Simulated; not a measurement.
# ZrO2 (Cubic zirconia, Fm-3m): mode 7 T2g against volume, fitted and tested on a withheld row

The database entry behind the starting cell differs from later determinations by our own check (about 0.5 % short), so it need not match the best structure at ambient conditions.

System: ZrO2 (Cubic zirconia, Fm-3m), 2 O and 1 Zr in the cell. From the study “ZrO2 (Cubic zirconia, Fm-3m): zone-centre modes under pressure”.

Method: DFT PBE, scalar-relativistic, plane waves, PAW; PAW set soft_1. Settings shared by all rows: cutoff 420 eV, 8×8×8 k-mesh. These are harmonic frequencies at zero temperature: anharmonic shifts, linewidths and thermal expansion are left out. Only the zone centre was solved, so an instability at another wavevector cannot show here.

Without the LO-TO term; each mode is tracked from rest by its pattern, and modes that stay within 0.3 cm⁻¹ of each other stand once; shape and atoms are relaxed in each cell where symmetry leaves them free.

The table, with one value held back:

```
volume (Å³/atom)  mode 7 T2g (cm⁻¹)
          10.042              640.1
          10.265              620.1
          10.488              601.0
          10.712              582.8
          10.935              565.2
          11.046              556.7
          11.158              548.4
          11.381              532.2
          11.604              516.7
          11.827                  ?
```

Choose a law, fit it, and give the withheld mode 7 T2g (volume = 11.827 Å³/atom).

**Law.** A mode obeys ln ω = const − γ ln V where its Grüneisen parameter γ is constant; over this range γ drifts, so a cubic in u = ln(V/11.046) is fitted. In symbols, ln ω = c0 + c1 u + c2 u² + c3 u³, with mode 7 T2g in cm⁻¹.

**Fit.** Least squares on 9 rows gives c0 = 6.3221, c1 = -1.4957, c2 = -0.36185 and c3 = -0.28466.

```
volume (Å³/atom)    ln ω  computed     fit  computed − fit
          10.042  6.4616     640.1  640.08            0.02
          10.265  6.4299     620.1  620.14           -0.04
          10.488  6.3986     601.0  601.06           -0.06
          10.712  6.3678     582.8  582.71            0.09
          10.935  6.3372     565.2  565.19            0.01
          11.046  6.3220     556.7  556.74           -0.04
          11.158  6.3070     548.4  548.38            0.02
          11.381  6.2770     532.2  532.23           -0.03
          11.604  6.2475     516.7  516.71           -0.01
```

At u = 0 the slope gives γ = −c1 = 1.5, and γ changes by −2 c2 = 0.724 per unit of ln V.

**Prediction.** At volume = 11.827 Å³/atom, the fit gives ln ω = 6.2181, so the law predicts 501.77 cm⁻¹. The computed value is 501.8 cm⁻¹, within one unit of its last digit of the prediction. The row lies beyond the fitted rows, so this is an extrapolation.

Wall times in the study that this comes from, which may hold more runs than are used here (PBE, ZrO2, 3 atoms, k-mesh 8×8×8, cutoff 420 eV), all on 4 threads of Intel Xeon Platinum 8581C at 2.30GHz (Emerald Rapids), shared host:

| run | runs | wall time |
| --- | --- | --- |
| cell relaxation | 2 | 1.3 to 1.8 s each |
| DFPT phonons and Raman tensors | 1 | 49 s |
| SCF | 9 | 0.27 to 2.2 s each |
| DFPT phonons | 9 | 3.6 to 6.9 s each |

[Logs are printed without paths, hosts, clocks, repeated set-up lines and the standing remarks that a program may print on its own settings, such as how far it seeks lower states.]

[Hosts, paths, dates, database ids (printed as entryN), source tags and the programs' standing remarks are cut or masked in the printed files.]
